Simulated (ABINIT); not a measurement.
Two runs on SnO2 (Cassiterite).

Symmetry: P4_2/mnm, No. 136, tetragonal system. Conventional cell: a = 4.738 Å, b = 4.738 Å, c = 3.187 Å, α = 90.00°, β = 90.00°, γ = 90.00°. Sn has 6 O at 2.05 to 2.06 Å nearest. Nearest to O lie 3 Sn at 2.05 to 2.06 Å. Farther neighbours and most contacts between anions are not listed.

```
Sn O
1.0
     4.73800    0.00000    0.00000
     0.00000    4.73800    0.00000
     0.00000    0.00000    3.18650
Sn O
2 4
Cartesian
  0.0000 0.0000 0.0000
  2.3690 2.3690 1.5933
  1.4550 1.4550 0.0000
  0.9140 3.8240 1.5933
  3.2830 3.2830 0.0000
  3.8240 0.9140 1.5933
```

The cell and positions come from the Crystallography Open Database and are kept as given unless a step says otherwise.

The first (ABINIT, G0W0 on PBE, norm-conserving files, 4×4×4 mesh, 81 bands, screening to 106.1 eV, Godby-Needs plasmon pole) moved the gap on the mesh from 1.28 eV to 2.79 eV.

Q: What gap does the second give (ABINIT, evGW on PBE, norm-conserving files, 4×4×4 mesh, 81 bands, screening to 106.1 eV, Godby-Needs plasmon pole, carried to self-consistency)?

3.48 eV, that is +0.69 eV from the first. Updating W too weakens the screening and widens the gap further.

The 4×4×4 mesh is coarse for this cell, which bears on the long-range parts of exchange and screening.

In the updated screening the q = 0 part is built from Kohn-Sham bands under a rigid shift, the other q from the quasiparticle levels.

Wall times in the study that this comes from, which may hold more runs than are used here (ABINIT, PBE, SnO2, 6 atoms, cutoff 42 Ha), all on 8 MPI ranks of Arm Neoverse V2, shared host:

| run | k-mesh | bands | screening cutoff | frequencies | runs | wall time |
| --- | --- | --- | --- | --- | --- | --- |
| SCF | 4×4×6 | – | – | – | 1 | 35 s |
| states at fixed density | 4×4×4 | 89 | – | – | 1 | 44 s |
| screening | 4×4×4 | 81 | 3.9 Ha | plasmon pole | 1 | 79 s |
| G0W0 self-energy | 4×4×4 | 81 | 3.9 Ha | plasmon pole | 1 | 4.5 s |
| screening, one cycle | 4×4×4 | 81 | 3.9 Ha | plasmon pole | 6 | 20 to 57 s each |
| evGW self-energy, one cycle | 4×4×4 | 81 | 3.9 Ha | plasmon pole | 3 | 3.5 to 3.6 min each |

Each time is that of one step. Some steps read the files of earlier runs, which need not all be listed here.

[Paths, hosts, dates, memory and timing lines, banners, echoed tables and standing remarks are left out of the program output.]

[Logs are printed without paths, hosts, clocks, repeated set-up lines and the standing remarks that a program may print on its own settings, such as how far it seeks lower states.]

[Runs of the session that timed out or met a known fault of the program may be left out.]

[Hosts, paths, dates, database ids (printed as entryN), source tags and the programs' standing remarks are cut or masked in the printed files.]

[G0W0 gaps are taken among the corrected bands and points alone; a level outside them can change the order at an edge.]

[Where the unnamed code stands beside ABINIT at settings called matched, ABINIT's density can come from a denser mesh and the files from another edition; pairs whose starting gaps differed by over 0.03 eV were left out, so agreement reads better than it is.]
